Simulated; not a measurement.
# MgS (F-43m): V_S-H, q = +2, part 2 of 2

Aim: the structure, spin and electronic states of V_S-H in MgS (F-43m) with charge +2. The model is a cell of 54 host atoms with 1 S taken out and 1 H put in.

Plane-wave PAW DFT, r2SCAN; relaxation and single points of a defect supercell at fixed charge in a uniform background.

So far: Starting point; Relaxation, r2SCAN.

## (2) Relaxation, r2SCAN (continued)

Level of this step: plane-wave PAW DFT, r2SCAN; relaxation of all atoms of a defect supercell at fixed charge in a uniform background; PAW set soft_1.

Relaxation path:

| step | energy less that of the first step (eV) | largest force component (eV/Å) |
| --- | --- | --- |
| 1 | 0.0000 | 1.6567 |
| 2 | -0.8634 | 0.7610 |
| 3 | -1.1128 | 0.4680 |
| 4 | -1.2228 | 0.1772 |
| 5 | -1.2543 | 0.0889 |
| 6 | -1.2596 | 0.0386 |
| 7 | -1.2633 | 0.0528 |
| 8 | -1.2654 | 0.0707 |
| 9 | -1.2681 | 0.0310 |
| 10 | -1.2682 | 0.0225 |
| 11 | -1.2687 | 0.0173 |

The atoms that moved most (Å, from the sites as typed, ahead of the random displacement, the mean shift of all atoms taken out):

| atom | dx | dy | dz | length |
| --- | --- | --- | --- | --- |
| H54 | -0.652 | -0.196 | 0.205 | 0.711 |
| Mg32 | 0.286 | -0.271 | 0.272 | 0.478 |
| Mg44 | 0.024 | -0.009 | -0.099 | 0.102 |
| Mg27 | 0.031 | 0.095 | 0.016 | 0.102 |
| Mg28 | -0.085 | -0.010 | 0.011 | 0.086 |
| Mg21 | 0.068 | -0.009 | 0.049 | 0.084 |
| S43 | 0.048 | 0.018 | -0.060 | 0.079 |
| S26 | 0.050 | 0.057 | -0.015 | 0.078 |

The largest force component ends at 0.0173 eV/Å, within the tolerance of 0.02 eV/Å. The energy fell by 1.27 eV, counted from the randomly displaced start.

Neighbours of the ideal centre at the end:

| atom | distance (Å) |
| --- | --- |
| H54 | 0.395 |
| Mg44 | 2.372 |
| Mg27 | 2.378 |
| Mg28 | 2.390 |
| Mg32 | 2.930 |
| S43 | 3.927 |
| S45 | 3.930 |
| S26 | 3.935 |
| S29 | 3.943 |
| S10 | 3.946 |
| S12 | 3.951 |
| S39 | 3.975 |
| S22 | 3.976 |
| S24 | 3.987 |

Neighbours of the added atoms: H54: Mg44 2.26, Mg27 2.27, Mg28 2.27 Å.

## (3) Single point on the relaxed structure

The relaxed structure is kept and the sampling changed to a 2×2×2 shifted mesh. This run also reports how far each state near the gap is spread, and the spin density at the nuclei.

The sampling is now a 2×2×2 shifted mesh.

The input, qp2_M1.point/input.yaml:

```yaml
crystal:
  checkpoint: "../qp2_M1.relax.run"
  host: checkpoint
total_charge: 2
basis:
  ecutwfc: 500
  xc_grid: 2
hamiltonian:
  xc: r2scan
  pseudopotentials: { kind: paw, paw: { folder: soft_1 } }
kpoints:
  mp_grid: { grid: [2, 2, 2], shift: [0.5, 0.5, 0.5] }
magnetization:
  spin_polarized: true
  initial_magnetization: 1
  spin_locking: { lock_magnetization: hard }
scf:
  occupations: { method: fermi_dirac, width: 0.01 }
  max_iter: 100
output:
  forces: true
  eigenvalues: true
  charged_corrections:
    epsilon: 4.14
    static_epsilon: 6.73
    defect_position: [0.416667, 0.416667, 0.416667]
  eigenstates: { localisation: true }
  populations: true
  efg: {}
checkpoint:
  read: "../qp2_M1.relax.run"
  write: "../qp2_M1.point.run"
  compress: false
  write_wavefunctions: false
  write_every: 100000
```

Launch:

```
$ dft run input.yaml --threads 4 --pin off --max-ram 15073MiB --backend cpu --events-out ev --progress --plain --runs-dir out
```

Numbers of over 12 decimals in the logs are rounded to 6 here.

What it wrote:

```text
[...]
crystal.checkpoint: the structure is that of <dir>, a `relax` run, at its step 11: its result, under r2scan at a charge of 2 e; 54 atoms read, 0 with a starting moment; crystal.structure_sha256 for this input is
[...]
Crystal: 54 atoms, lattice volume = 1226.153 Å³
Basis set: ecut = 500 eV, 30923 PW (Γ), exchange–correlation on 180×180×180 points (8 copies of the dense FFT grid, shifted against one another)
Bands: 267, of which v1, the nominal top of the filled ones, is band 213 counted from 1 (212 counted from 0)
Symmetry: 1 space group operations
[...]
k-points: 4 of 8 (time reversal used)
[...]
Stability of the state it starts from, as read at its close in the collinear treatment: not read, because the mixer in use, unlike msr1, does not test its closes by its own steps (another_mixer); its run was given moments
Starting moments: Σ|m| = 1 μB on 54 of 54 sites; this step starts from the density that it was given
[...]
SCF iter  16: F=-75672.698150 eV  HF=-75672.698150 eV  |F-HF|=5.22e-8  |Δ(HF+E_count)|=   5.75e-8  Δρ=8.27e-7 (↑8.27e-7 ↓8.24e-7)  dr2=7.45e-8  dr2_τ=2.48e-10  dr2_m=3.64e-10  M=1.000 μB ∫|m|=1.089 μB  ethr=2.35e-11  ⟨swp⟩=13.6  Hψ=10746  notcnv=0
SCF 1 converged in 16 iterations: F = -75672.698150 eV  dr2 = 7.45e-8
[...]
this state was not tested for a lower state beside it, because the mixer in use, unlike msr1, does not test its closes by its own steps (another_mixer; see scf.mixing.algorithm and scf.lower_state_search)
SCF converged after 16 iterations
Magnetization: 1.0000 μB (213.0000 up, 212.0000 down)
Absolute magnetization: 1.0865 μB (∫|ρ↑−ρ↓|, with the PAW one-centre terms)
[...]
Per-site moments (μB) at R_I (Å): [(0.00108787, 1.009986), (0.024659, 1.009873), (5.57491274046587e-5, 1.007507), [... 51 left out ...]
Free energy (F): -75672.698150 eV
[...]
Internal energy: -75672.694499 eV  (E = F + TS)
E sigma→0 (E₀):  -75672.696325 eV
Entropy (-TS):   -0.003651 eV (-0.068 meV/atom)
Fermi energy:    2.628047 (↑ 4.808424, ↓ 2.628047) eV
[...]
--- Forces (eV/Å), atoms counted from 1 ---
  atom   1  Mg    -0.01909482     0.05081880    -0.01730964
  atom   2  S     -0.00893225    -0.02152700    -0.02014324
  [... 7 atoms left out ...]
  atom  10  S      0.00162241    -0.02079428     0.01589047
  [... 15 atoms left out ...]
  atom  26  S      0.02310490    -0.02166232     0.00110389
  atom  27  Mg     0.00568296     0.01754597     0.01294203
  atom  28  Mg    -0.00103403    -0.00476233     0.02040529
  atom  29  S      0.00168876    -0.03150662     0.00142214
  [... 2 atoms left out ...]
  atom  32  Mg     0.00559019     0.00000660     0.01890576
  [... 10 atoms left out ...]
  atom  43  S     -0.00771982    -0.00427201    -0.01045252
  atom  44  Mg     0.02147573    -0.01420859     0.00120910
  atom  45  S      0.00210877    -0.02718610     0.00082188
  [... 8 atoms left out ...]
  atom  54  H     -0.01038562     0.00637886    -0.02138264
  max |Σ_I F_I| component: 3.85e-2 eV/Å
--- PAW observables at the nuclei: V_zz in 10²¹ V/m², potentials from the cell's mean, atoms counted from 1 ---
  [... 18 lines on atoms farther from the defect left out ...]
  atom  10  S  V_zz =    +1.328795   η = 0.9544   by run symmetry: allowed
            electrostatic potential = -1630.064299 V   contact ρ = 19864.367159 e/Å³   contact ρ_s (e/Å³): all electrons +0.043279, valence +0.036352
  [... 30 lines on atoms farther from the defect left out ...]
  atom  26  S  V_zz =    +1.320787   η = 0.9637   by run symmetry: allowed
[...]
atom  27  Mg V_zz =    +1.851777   η = 0.1968   by run symmetry: allowed
[...]
atom  28  Mg V_zz =    +1.866713   η = 0.2114   by run symmetry: allowed
[...]
atom  29  S  V_zz =    +1.290869   η = 0.9231   by run symmetry: allowed
[...]
atom  32  Mg V_zz =    +4.480888   η = 0.0074   by run symmetry: allowed
[...]
atom  43  S  V_zz =    +1.595641   η = 0.8985   by run symmetry: allowed
[...]
atom  44  Mg V_zz =    +1.856397   η = 0.2172   by run symmetry: allowed
[...]
atom  45  S  V_zz =    +1.276608   η = 0.9275   by run symmetry: allowed
[...]
atom  54  H  V_zz =    -0.202359   η = 0.0279   by run symmetry: allowed
[...]
--- Charged-cell corrections in eV (Makov–Payne, q = +2.000 e, ε = 4.140 of the electrons, 6.730 with the ions) ---
[...]
E_corr1          = +1.877181  (monopole, q²α_M/2εL)
  F Makov-Payne    = n/a  (the rows are of the electrons' constant alone; dft place-levels tells what screens the charge)
[...]
--- Band table (eV; the first three rows and the last of 8) ---
[...]
[... further k-points left out ...]
--- Löwdin populations: 54 sites ---
  site symbol       q [e]    m [muB]
     0     Mg      8.5592    -0.0023
     1      S      7.2837     0.0370
  [... 7 atoms left out ...]
     9      S      7.2801     0.0354
  [... 15 atoms left out ...]
    25      S      7.2800     0.0355
    26     Mg      8.5630    -0.0010
    27     Mg      8.5631    -0.0007
    28      S      7.2797     0.0360
  [... 2 atoms left out ...]
    31     Mg      8.5564    -0.0004
  [... 10 atoms left out ...]
    42      S      7.2850     0.0274
    43     Mg      8.5631    -0.0008
    44      S      7.2796     0.0362
  [... 8 atoms left out ...]
    53      H      1.6565    -0.0001
  spilling = 0.006915 (of n_electrons = 425.000000)
```

Elapsed: 6.3 min, on 4 threads of Intel Xeon Platinum 8259CL at 2.50GHz (Skylake/Cascade Lake), shared host; peak memory 8.3 GiB.

Under r2SCAN at a 2×2×2 shifted mesh the largest force component on this structure is 0.06 eV/Å.

States next to the filling edge at the first k-point, on the run's own zero (eigenstates.tsv). The participation number counts the atoms that a state is spread over, of 54; bands count from 0.

| spin | band | energy (eV) | occupation | participation | largest share on | share |
| --- | --- | --- | --- | --- | --- | --- |
| down | 205 | 2.413 | 1.00 | 23.2 | S2 | 0.08 |
| down | 206 | 2.445 | 1.00 | 26.2 | S14 | 0.06 |
| down | 207 | 2.467 | 1.00 | 23.8 | S47 | 0.10 |
| down | 208 | 2.474 | 1.00 | 28.1 | S8 | 0.06 |
| down | 209 | 2.519 | 1.00 | 30.0 | S29 | 0.05 |
| down | 210 | 2.540 | 1.00 | 31.7 | S14 | 0.05 |
| down | 211 | 2.665 | 0.03 | 27.4 | S37 | 0.06 |
| down | 212 | 2.700 | 0.00 | 26.8 | S8 | 0.06 |
| down | 213 | 7.002 | 0.00 | 27.5 | H54 | 0.11 |
| down | 214 | 7.368 | 0.00 | 32.2 | H54 | 0.09 |
| down | 215 | 7.486 | 0.00 | 12.8 | H54 | 0.18 |
| up | 207 | 2.405 | 1.00 | 24.9 | S47 | 0.09 |
| up | 208 | 2.415 | 1.00 | 28.7 | S8 | 0.07 |
| up | 209 | 2.466 | 1.00 | 30.4 | S29 | 0.05 |
| up | 210 | 2.474 | 1.00 | 31.8 | S2 | 0.05 |
| up | 211 | 2.606 | 1.00 | 28.5 | S37 | 0.05 |
| up | 212 | 2.622 | 1.00 | 28.8 | S8 | 0.05 |
| up | 213 | 6.994 | 0.00 | 27.8 | H54 | 0.11 |
| up | 214 | 7.361 | 0.00 | 32.3 | H54 | 0.09 |
| up | 215 | 7.479 | 0.00 | 12.9 | H54 | 0.18 |
| up | 216 | 7.491 | 0.00 | 13.6 | Mg32 | 0.20 |
| up | 217 | 7.665 | 0.00 | 46.8 | Mg32 | 0.05 |

Löwdin populations of the atoms near the centre, and their excess over far atoms of the same element, which can also hold differences between inequivalent host sites (the log counts sites from 0):

| atom | distance from the centre (Å) | electrons | excess |
| --- | --- | --- | --- |
| H54 | 0.40 | 1.656 | - |
| Mg44 | 2.37 | 8.563 | 0.004 |
| Mg27 | 2.38 | 8.563 | 0.004 |
| Mg28 | 2.39 | 8.563 | 0.004 |
| Mg32 | 2.93 | 8.556 | -0.003 |
| S43 | 3.93 | 7.285 | 0.011 |
| S45 | 3.93 | 7.280 | 0.005 |
| S26 | 3.93 | 7.280 | 0.006 |

The largest moments in the atoms' spheres: S41 0.04, S37 0.04, S6 0.04, S8 0.04, S14 0.04, S49 0.04 μB.

Contact couplings A = (2/3) μ0 ge μB gN μN ρs / (2S h), for each element's most abundant magnetic isotope:

| atom | isotope | distance from the centre (Å) | contact spin density (e/Å³) | A (MHz) |
| --- | --- | --- | --- | --- |
| S41 | 33S | 5.67 | 0.0820 | 4.2 |
| S37 | 33S | 5.67 | 0.0819 | 4.2 |
| S6 | 33S | 5.68 | 0.0818 | 4.2 |
| S8 | 33S | 6.92 | 0.0785 | 4.0 |
| S14 | 33S | 5.66 | 0.0762 | 3.9 |
| S49 | 33S | 5.64 | 0.0760 | 3.9 |
| S18 | 33S | 5.66 | 0.0757 | 3.9 |
| S47 | 33S | 6.93 | 0.0677 | 3.4 |
| S20 | 33S | 6.93 | 0.0575 | 2.9 |
| S4 | 33S | 6.92 | 0.0574 | 2.9 |

From the caveats of place-levels on the r2SCAN run of this state at a 2×2×2 shifted mesh, each cut to its opening words:

- charge +2 (1 μB): it parts from the run at its places by a charge that spreads by about 2.8 Å along one vector (1.7 Å or more is wide), by its potential at epsilon 4.14, taken [...]
- charge +2 (1 μB): a band-filling correction moves a carrier to the host's band edge, which changes its energy by -0.591 eV
- charge +2 (1 μB): its alignment with the host at atomic sites is doubtful: the mean over the far sites moves by -0.0500 eV from their farther parts to their nearer, more than [...]
- charge +2 (1 μB): flagged: stability check not made

## (4) Outcome

| Item | Value |
| --- | --- |
| charge | +2 |
| total moment | 1.00 μB, locked in the input |
| energy gained in the first finished relaxation of this state as set up | 1.27 eV, from the start as set up |
| largest displacement from the places given at the start | 0.71 Å |
| atoms nearest to the centre | H 0.40, Mg 2.37, Mg 2.38, Mg 2.39, Mg 2.93, S 3.93, S 3.93, S 3.93, S 3.94, S 3.95, S 3.95, S 3.98, S 3.98 Å |
| states at the filling edge | filled in part |
| largest moment in an atom's sphere | 0.04 μB on S41; 6 others come within a tenth of that |

At charge +2 the cell relaxes by 1.27 eV from its start (a figure that depends in part on that start) in its first finished relaxation; after the last one (r2SCAN) atoms stand up to 0.71 Å from the places given at the start. place-levels (r2SCAN) holds charge +2 at 1 μB, and puts (+2/+1) at 0.00 eV (with band filling) above the valence top, with a gap of 4.14 eV. The energy fell by 1.269 eV from the randomly displaced start; against the sites as typed, H54 ends farthest off, by 0.71 Å, once the mean shift is taken out. Against a neutral run at the same places, place-levels reads the difference in charge as wide (2.80 Å where it is widest against the cell, wide from 1.70 Å); the carrier so read can be that of either run. Under r2SCAN at a 2×2×2 shifted mesh, some levels at the filling edge are filled in part, under a smearing of 0.01 eV. Under r2SCAN at a 2×2×2 shifted mesh, the place-levels run that reads this state adds a band-filling term of -0.59 eV, which it does where it finds carriers beyond a band edge of the host. Under r2SCAN the spin or a carrier reads as spread out; as far as it is, those hyperfine couplings shrink as the cell grows and aren't those of a centre alone. Limits: r2SCAN makes the gap too small and tends to spread out bound carriers.

[Logs are printed without paths, hosts, clocks, repeated set-up lines and the standing remarks that a program may print on its own settings, such as how far it seeks lower states.]

[Hosts, paths, dates, database ids (printed as entryN), source tags and the programs' standing remarks are cut or masked in the printed files.]

[A defect's name tells the site on which it was built; relaxed atoms can leave that site.]

[For some hosts the program warned that the k-mesh of the response run may be too coarse for force constants and the static dielectric constant; such warnings are not shown here.]
